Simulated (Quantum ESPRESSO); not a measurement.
# CsCl (Pm-3m): functionals and potentials for phonons

Wanted: the same phonon run on CsCl (Pm-3m) at several levels.

Calculated with Quantum ESPRESSO 7.5; DFT LDA, scalar-relativistic, plane waves, PseudoDojo norm-conserving pseudopotentials.

Report form: the programs' logs are mostly left out.

## Step 1: The starting structure

It takes space group Pm-3m (No. 221, cubic). Conventional cell: a = 4.123 Å, b = 4.123 Å, c = 4.123 Å, α = 90.00°, β = 90.00°, γ = 90.00°. Nearest to Cs lie 8 Cl at 3.57 Å. Cl has 8 Cs at 3.57 Å nearest. Farther neighbours and most contacts between anions are not listed.

As a file:

```cif
data_structure
_symmetry_space_group_name_H-M 'Pm-3m'
_symmetry_Int_Tables_number 221
_cell_length_a 4.1230
_cell_length_b 4.1230
_cell_length_c 4.1230
_cell_angle_alpha 90.000
_cell_angle_beta 90.000
_cell_angle_gamma 90.000
_cell_volume 70.09
loop_
_atom_site_label
_atom_site_type_symbol
_atom_site_symmetry_multiplicity
_atom_site_Wyckoff_symbol
_atom_site_fract_x
_atom_site_fract_y
_atom_site_fract_z
_atom_site_occupancy
Cs1 Cs 1 a 0.00000 0.00000 0.00000 1
Cl1 Cl 1 b 0.50000 0.50000 0.50000 1
```

## Step 2: A first look

Before anything dear is run, a loose run with smearing shows whether this is a metal and how far the cell is from rest.

probe.in reads:

```
&CONTROL
  calculation = 'scf'
  prefix      = 'x'
  outdir      = './tmp'
  pseudo_dir  = './pseudo'
  tprnfor     = .true.
  tstress     = .true.
  verbosity   = 'high'
/
&SYSTEM
  ibrav       = 1
  celldm(1)   = 7.79134081
  nat         = 2
  ntyp        = 2
  ecutwfc     = 56.0
  occupations = 'smearing'
  smearing    = 'gaussian'
  degauss     = 0.01
/
&ELECTRONS
  conv_thr         = 1.0d-07
  mixing_beta      = 0.7
  electron_maxstep = 100
/
ATOMIC_SPECIES
 Cs    132.9055  Cs.upf
 Cl     35.4500  Cl.upf
ATOMIC_POSITIONS crystal
 Cs     0.000000000   0.000000000   0.000000000
 Cl     0.500000000   0.500000000   0.500000000
K_POINTS automatic
 4 4 4 0 0 0
```

Started as:

```console
$ OMP_NUM_THREADS=1 mpirun -n 4 pw.x -nk 4 -in probe.in > probe.out
```

Elapsed: 3.5 s, on 4 MPI ranks of Intel Xeon at 2.70GHz, shared host; 13 s of CPU time.

Numbers from this step:

- volume per atom: 35.04 Å³
- pressure: -2.134 GPa
- gap on the k-mesh: 4.845 eV

A gap of 4.8 eV opens on this mesh, so the crystal is taken as an insulator; the start stands at -2.1 GPa.

## Step 3: Relaxing the cell and atoms

The relaxation runs at a cutoff a fifth above that of the response, since stress converges more slowly with the basis than frequencies do. Forces and stress are brought to rest with tight thresholds.

relax.in reads:

```
&CONTROL
  calculation   = 'vc-relax'
  prefix        = 'x'
  outdir        = './tmp'
  pseudo_dir    = './pseudo'
  tprnfor       = .true.
  tstress       = .true.
  forc_conv_thr = 2.0d-05
  etot_conv_thr = 1.0d-07
  nstep         = 40
/
&SYSTEM
  ibrav       = 1
  celldm(1)   = 7.79134081
  nat         = 2
  ntyp        = 2
  ecutwfc     = 67
  occupations = 'fixed'
  nbnd        = 10
/
&ELECTRONS
  conv_thr         = 1.0d-11
  mixing_beta      = 0.7
  electron_maxstep = 100
/
&IONS
/
&CELL
  press_conv_thr = 0.2
/
ATOMIC_SPECIES
 Cs    132.9055  Cs.upf
 Cl     35.4500  Cl.upf
ATOMIC_POSITIONS crystal
 Cs     0.000000000   0.000000000   0.000000000
 Cl     0.500000000   0.500000000   0.500000000
K_POINTS automatic
 6 6 6 0 0 0
```

Started as:

```console
$ OMP_NUM_THREADS=1 mpirun -n 4 pw.x -nk 4 -in relax.in > relax.out
```

The job ended after 38 s (4 MPI ranks; 2.5 min of CPU time).

The steps of the relaxation:

```
step  energy less that of the first step (eV)  largest force (eV/Å)  pressure (GPa)  volume (Å³)
   1                                   0.0000                0.0000           -2.12        70.09
   2                                  -0.0097                0.0000           -1.98        69.33
   3                                  -0.0227                0.0000           -1.74        68.21
   4                                  -0.0387                0.0000           -1.34        66.55
   5                                  -0.0537                0.0000           -0.60        64.11
   6                                  -0.0568                0.0000            0.10        62.23
   7                                  -0.0568                0.0000           -0.01        62.48
   8                                  -0.0568                0.0000            0.00        62.47
   9                                  -0.0568                0.0000            0.00        62.47
```

```
conventional cell, symmetrised  before  after   change
                         a (Å)   4.123  3.968   -3.8 %
                         b (Å)   4.123  3.968   -3.8 %
                         c (Å)   4.123  3.968   -3.8 %
              volume (Å³/atom)   35.04  31.23  -10.9 %
```

Final coordinates:

```
Cs Cl
1.0
     3.96780    0.00000    0.00000
     0.00000    3.96780    0.00000
     0.00000    0.00000    3.96780
Cs Cl
1 1
Direct
  0.00000 0.00000 0.00000
  0.50000 0.50000 0.50000
```

The last row of the table of steps is pw.x's closing run on a basis chosen anew for the final cell, so its energy can jump.

This step gave:

```
volume per atom   : 31.23 Å³
pressure          : -0.001 GPa
gap on the k-mesh : 4.995 eV
```

The volume changes by -10.9 % from the cell with which this run began.

## Step 4: Ground state

The response is built on this ground state, so it is converged far tighter than an energy would need. With a gap, occupations are fixed, which also allows the response to an electric field.

scf.in reads:

```
&CONTROL
  calculation = 'scf'
  prefix      = 'x'
  outdir      = './tmp'
  pseudo_dir  = './pseudo'
  tprnfor     = .true.
  tstress     = .true.
/
&SYSTEM
  ibrav       = 1
  celldm(1)   = 7.49805512
  nat         = 2
  ntyp        = 2
  ecutwfc     = 56.0
  occupations = 'fixed'
  nbnd        = 10
/
&ELECTRONS
  conv_thr         = 1.0d-12
  mixing_beta      = 0.7
  electron_maxstep = 100
/
ATOMIC_SPECIES
 Cs    132.9055  Cs.upf
 Cl     35.4500  Cl.upf
ATOMIC_POSITIONS crystal
 Cs     0.000000000   0.000000000   0.000000000
 Cl     0.500000000   0.500000000   0.500000000
K_POINTS automatic
 6 6 6 0 0 0
```

Started as:

```console
$ OMP_NUM_THREADS=1 mpirun -n 4 pw.x -nk 4 -in scf.in > scf.out
```

It took 4.5 s on 4 MPI ranks; 17 s of CPU time.

This step gave:

```
pressure : -0.021 GPa
```

The cell stands at -0.021 GPa, close enough for phonons.

## Step 5: Zone-centre response

At q = 0 one unit cell holds all displacements; symmetry groups them into irreducible representations that are solved one by one. The response to a field gives ε∞ and the Born charges, which polar modes need.

ph.in reads:

```
phonons
&INPUTPH
  prefix = 'x'
  outdir = './tmp'
  fildyn = 'g.dyn'
  tr2_ph = 1.0d-18
  epsil  = .true.
/
0.000000000000 0.000000000000 0.000000000000
```

Started as:

```console
$ OMP_NUM_THREADS=1 mpirun -n 4 ph.x -nk 4 -in ph.in > ph.out
```

Run time: 47 s. Hardware: 4 MPI ranks.

Read from the output:

```yaml
miss_of_the_charge_sum_rule: 0.002750 e
largest_acoustic_frequency_at_the_zone_centre_before_the_sum_rule: 0.45 cm⁻¹
highest_optical_zone_centre_mode_no_lo_to_term: 111.3 cm⁻¹
lowest_optical_zone_centre_mode: 111.3 cm⁻¹
mean_high_frequency_dielectric_constant: 3.166
largest_born_charge_in_size_third_of_the_trace: 1.353 e
```

Born charge (rows field, columns displacement), before the sum rule (e), principal values of the symmetric part by kind of site:

```
atom  atoms with these values    low  middle   high   mean
 Cs1                        1   1.35    1.35   1.35   1.35
 Cl2                        1  -1.35   -1.35  -1.35  -1.35
```

In full for Cl2:

```
-1.35  0.00  0.00
 0.00 -1.35  0.00
 0.00  0.00 -1.35
```

High-frequency dielectric tensor:

```
3.17 0.00 0.00
0.00 3.17 0.00
0.00 0.00 3.17
```

The acoustic modes at Γ come out as far as 0.5 cm⁻¹ from zero, where they should vanish, a small numerical error; the Born charges miss their sum rule by 0.0028 e, which is good.

## Step 6: Modes with the sum rule

A rigid shift of the crystal must cost nothing, but grids and finite bases break this; the acoustic sum rule is imposed before the matrix is diagonalised again. With Born charges the intensities follow, and the static dielectric tensor.

dynmat.in reads:

```
&INPUT
  fildyn = 'g.dyn'
  asr    = 'simple'
  fileig = 'dynmat.eig'
  lperm  = .true.
/
```

Started as:

```console
$ dynmat.x -in dynmat.in > dynmat.out
```

It took 0.68 s on 1 thread.

Numbers from this step:

```yaml
mean_static_dielectric_constant: 7.318
```

Unit eigenvectors of the mass-weighted matrix after the sum rule; no LO-TO term. The modes at Γ (shares of kinetic energy by element, %):

```
mode  frequency (cm⁻¹)  symmetry  Cs %  Cl %
   1               0.0  acoustic    79    21
   2               0.0  acoustic    79    21
   3               0.0  acoustic    79    21
   4             111.3       T1u    21    79
   5             111.3       T1u    21    79
   6             111.3       T1u    21    79
```

Displacements in mode 5 (111.3 cm⁻¹), the largest set to 1:
```
Cs1  0.00  0.00 -0.27
Cl2  0.00  0.00  1.00
```

Degenerate modes summed, no LO-TO term. Lines of the infrared spectrum (strongest = 100):

```
position (cm⁻¹)  lines merged  label  IR intensity, relative
            111             3    T1u                     100
```

Static dielectric tensor (ions relaxed, fixed cell):

```
7.32 0.00 0.00
0.00 7.32 0.00
0.00 0.00 7.32
```

The rule moves no optical mode by more than 0.1 cm⁻¹.

## Step 7: Modes along a direction of q (1 0 0)

A longitudinal polar mode sets up a macroscopic field that stiffens it; the term hangs on the direction from which q goes to zero.

dynmat.in reads:

```
&INPUT
  fildyn = 'g.dyn'
  asr    = 'simple'
  fileig = 'dynmat.eig'
  q(1)   = 1.0
  q(2)   = 0.0
  q(3)   = 0.0
/
```

Started as:

```console
$ dynmat.x -in dynmat.in > dynmat.out
```

It took 0.69 s on 1 thread.

This step gave:

```yaml
highest_mode_moved_by_the_lo_to_term: 169.2 cm⁻¹
```

Zone-centre frequencies as printed; negative means imaginary. Modes:

```
mode  frequency (cm⁻¹)
   1                 0
   2                 0
   3                 0
   4             111.3
   5             111.3
   6             169.2
```

The field moves one mode, from 111 to 169 cm⁻¹; the others stay.

## Step 8: Relaxing the cell and atoms, PBE, PseudoDojo NC

Each level has its own equilibrium cell, and frequencies belong to that cell.

The potential files change with the level, under the same file names as before.

This step: DFT PBE, scalar-relativistic, plane waves, PseudoDojo norm-conserving pseudopotentials (Quantum ESPRESSO 7.5).

relax.in: that of step 3 with these lines changed.

```diff
@@ -13,6 +13,6 @@
   ibrav       = 1
-  celldm(1)   = 7.79134081
+  celldm(1)   = 7.49805512
   nat         = 2
   ntyp        = 2
-  ecutwfc     = 67
+  ecutwfc     = 70
   occupations = 'fixed'
```

Started as:

```console
$ OMP_NUM_THREADS=1 mpirun -n 4 pw.x -nk 4 -in relax.in > relax.out
```

The job ended after 53 s (4 MPI ranks; 3.5 min of CPU time).

The steps of the relaxation:

```
step  energy less that of the first step (eV)  largest force (eV/Å)  pressure (GPa)  volume (Å³)
   1                                   0.0000                0.0000            3.88        62.47
   2                                  -0.0278                0.0000            3.27        63.71
   3                                  -0.0534                0.0000            2.66        65.10
   4                                  -0.0831                0.0000            1.86        67.22
   5                                  -0.1104                0.0000            0.86        70.49
   6                                  -0.1197                0.0000            0.14        73.58
   7                                  -0.1200                0.0000            0.01        74.19
   8                                  -0.1200                0.0000            0.00        74.26
   9                                  -0.1200                0.0000            0.00        74.26
  10                                  -0.1202                0.0000            0.00        74.26
```

```
conventional cell, symmetrised  before  after   change
                         a (Å)   3.968  4.203   +5.9 %
                         b (Å)   3.968  4.203   +5.9 %
                         c (Å)   3.968  4.203   +5.9 %
              volume (Å³/atom)   31.23  37.13  +18.9 %
```

The relaxed structure:

```
CELL_PARAMETERS angstrom
4.20318 0.00000 0.00000
0.00000 4.20318 0.00000
0.00000 0.00000 4.20318
ATOMIC_POSITIONS crystal
Cs 0.00000 0.00000 0.00000
Cl 0.50000 0.50000 0.50000
```

Numbers from this step:

* volume per atom: 37.13 Å³
* pressure: 0.003000 GPa
* gap on the k-mesh: 5.015 eV

The volume changes by +18.9 % from the cell with which this run began.

## Step 9: Ground state, PBE, PseudoDojo NC

scf.in: that of step 4 with these lines changed.

```diff
@@ -10,6 +10,6 @@
   ibrav       = 1
-  celldm(1)   = 7.49805512
+  celldm(1)   = 7.94286164
   nat         = 2
   ntyp        = 2
-  ecutwfc     = 56.0
+  ecutwfc     = 58.0
   occupations = 'fixed'
```

Started as:

```console
$ OMP_NUM_THREADS=1 mpirun -n 4 pw.x -nk 4 -in scf.in > scf.out
```

It took 7.1 s on 4 MPI ranks.

Read from the output:

```yaml
pressure: -0.006000 GPa
```

## Step 10: Linear response at Γ, PBE, PseudoDojo NC

It starts from a fresh copy of the ground state of step 9.

ph.in is that of step 5.

Started as:

```console
$ OMP_NUM_THREADS=1 mpirun -n 4 ph.x -nk 4 -in ph.in > ph.out
```

The job ended after 85 s (4 MPI ranks).

Numbers from this step:

```yaml
miss_of_the_charge_sum_rule: 0.002610 e
largest_acoustic_frequency_at_the_zone_centre_before_the_sum_rule: -4 cm⁻¹
highest_optical_zone_centre_mode_no_lo_to_term: 74.08 cm⁻¹
lowest_optical_zone_centre_mode: 74.08 cm⁻¹
mean_high_frequency_dielectric_constant: 2.746
largest_born_charge_in_size_third_of_the_trace: 1.323 e
```

Born charge (rows field, columns displacement), before the sum rule (e), principal values of the symmetric part by kind of site:

```
atom  atoms with these values    low  middle   high   mean
 Cs1                        1   1.32    1.32   1.32   1.32
 Cl2                        1  -1.32   -1.32  -1.32  -1.32
```

In full for Cs1:

```
1.32 0.00 0.00
0.00 1.32 0.00
0.00 0.00 1.32
```

The acoustic modes at Γ come out as far as 4.0 cm⁻¹ from zero, where they should vanish, a small numerical error; the Born charges miss their sum rule by 0.0026 e, which is good.

## Step 11: Modes with the sum rule, PBE, PseudoDojo NC

dynmat.in reads:

```
&INPUT
  fildyn = 'g.dyn'
  asr    = 'simple'
  fileig = 'dynmat.eig'
  lperm  = .true.
/
```

Started as:

```console
$ dynmat.x -in dynmat.in > dynmat.out
```

Run time: 0.69 s. Hardware: 1 thread.

Numbers from this step:

| Quantity | Value |
| --- | --- |
| highest optical zone-centre mode (no LO-TO term) | 74.28 cm⁻¹ |
| lowest optical zone-centre mode | 74.28 cm⁻¹ |
| mean static dielectric constant | 10.24 |

Unit eigenvectors of the mass-weighted matrix after the sum rule; no LO-TO term. Modes at Γ, with each element's share of the kinetic energy:

```
mode  frequency (cm⁻¹)  symmetry  Cs %  Cl %
   1               0.0  acoustic    79    21
   2               0.0  acoustic    79    21
   3               0.0  acoustic    79    21
   4              74.3       T1u    21    79
   5              74.3       T1u    21    79
   6              74.3       T1u    21    79
```

With PBE and PseudoDojo NC the highest optical mode lies at 74 cm⁻¹, -33.3 % from the first level, in a cell 18.9 % larger.

## Step 12: Check by a frozen phonon, PBE, PseudoDojo NC

The atoms are moved along one mode, by 0.015 Å at most in any Cartesian component, and the restoring forces give its frequency without the response code: a check of the response kernel of this functional.

frozen.in reads:

```
&CONTROL
  calculation = 'scf'
  prefix      = 'x'
  outdir      = './tmp'
  pseudo_dir  = './pseudo'
  tprnfor     = .true.
/
&SYSTEM
  ibrav       = 1
  celldm(1)   = 7.94286164
  nat         = 2
  ntyp        = 2
  ecutwfc     = 58.0
  occupations = 'fixed'
  nbnd        = 10
/
&ELECTRONS
  conv_thr         = 1.0d-11
  mixing_beta      = 0.7
  electron_maxstep = 100
/
ATOMIC_SPECIES
 Cs    132.9055  Cs.upf
 Cl     35.4500  Cl.upf
ATOMIC_POSITIONS crystal
 Cs     0.000000000   0.000000000  -0.000951942
 Cl     0.500000000   0.500000000   0.503568725
K_POINTS automatic
 6 6 6 0 0 0
```

Started as:

```console
$ OMP_NUM_THREADS=1 mpirun -n 4 pw.x -nk 4 -in frozen.in > frozen.out
```

Elapsed: 12 s, on 4 MPI ranks.

This step gave:

* frequency from the forces: 74.1 cm⁻¹
* frequency from linear response: 74.3 cm⁻¹

The forces give 74.1 cm⁻¹ against 74.3 cm⁻¹ from linear response after the sum rule.

## Step 13: Modes along a direction of q (0 0 1)

dynmat.in reads:

```
&INPUT
  fildyn = 'g.dyn'
  asr    = 'simple'
  fileig = 'dynmat.eig'
  q(1)   = 0.0
  q(2)   = 0.0
  q(3)   = 1.0
/
```

Started as:

```console
$ dynmat.x -in dynmat.in > dynmat.out
```

Wall time 0.77 s (1 thread).

Numbers from this step:

- highest mode moved by the LO-TO term: 143.4 cm⁻¹

Zone-centre frequencies as printed; negative means imaginary. Modes:

```
mode  frequency (cm⁻¹)
   1                 0
   2                 0
   3                 0
   4             74.28
   5             74.28
   6             143.4
```

The field moves one mode, from 74 to 143 cm⁻¹; the others stay.

## Step 14: Relaxation, PBEsol, PseudoDojo NC

The potential files change with the level, under the same file names as before.

This step: DFT PBEsol, scalar-relativistic, plane waves, PseudoDojo norm-conserving pseudopotentials (Quantum ESPRESSO 7.5).

relax.in is that of step 8.

Started as:

```console
$ OMP_NUM_THREADS=1 mpirun -n 4 pw.x -nk 4 -in relax.in > relax.out
```

It took 45 s on 4 MPI ranks; 3 min of CPU time.

The steps of the relaxation:

```
step  energy less that of the first step (eV)  largest force (eV/Å)  pressure (GPa)  volume (Å³)
   1                                   0.0000                0.0000            1.65        62.47
   2                                  -0.0051                0.0000            1.43        62.99
   3                                  -0.0098                0.0000            1.19        63.58
   4                                  -0.0155                0.0000            0.87        64.46
   5                                  -0.0208                0.0000            0.42        65.79
   6                                  -0.0226                0.0000            0.03        67.08
   7                                  -0.0226                0.0000            0.00        67.20
   8                                  -0.0226                0.0000            0.00        67.20
   9                                  -0.0226                0.0000            0.00        67.20
```

```
conventional cell, symmetrised  before  after  change
                         a (Å)   3.968  4.066  +2.5 %
                         b (Å)   3.968  4.066  +2.5 %
                         c (Å)   3.968  4.066  +2.5 %
              volume (Å³/atom)   31.23  33.60  +7.6 %
```

The relaxed structure:

```xyz
2
Lattice="4.0657 0.0000 0.0000 0.0000 4.0657 0.0000 0.0000 0.0000 4.0657" Properties=species:S:1:pos:R:3 pbc="T T T"
Cs    0.0000    0.0000    0.0000
Cl    2.0328    2.0328    2.0328
```

This step gave:

```
volume per atom   : 33.60 Å³
pressure          : 0.001 GPa
gap on the k-mesh : 5.230 eV
```

The volume changes by +7.6 % from the cell with which this run began.

## Step 15: Self-consistent run for the response, PBEsol, PseudoDojo NC

scf.in: that of step 9 with these lines changed.

```diff
@@ -10,3 +10,3 @@
   ibrav       = 1
-  celldm(1)   = 7.94286164
+  celldm(1)   = 7.68298186
   nat         = 2
```

Started as:

```console
$ OMP_NUM_THREADS=1 mpirun -n 4 pw.x -nk 4 -in scf.in > scf.out
```

Elapsed: 6.2 s, on 4 MPI ranks; 24 s of CPU time.

Read from the output:

* pressure: -0.01 GPa
* gap on the k-mesh: 5.229 eV

[end of part 1 of 2]

[Host names and launcher messages were left out of these logs when they were recorded.]

[Logs are printed without paths, hosts, clocks, repeated set-up lines and the standing remarks that a program may print on its own settings, such as how far it seeks lower states.]

[Hosts, paths, dates, database ids (printed as entryN), source tags and the programs' standing remarks are cut or masked in the printed files.]
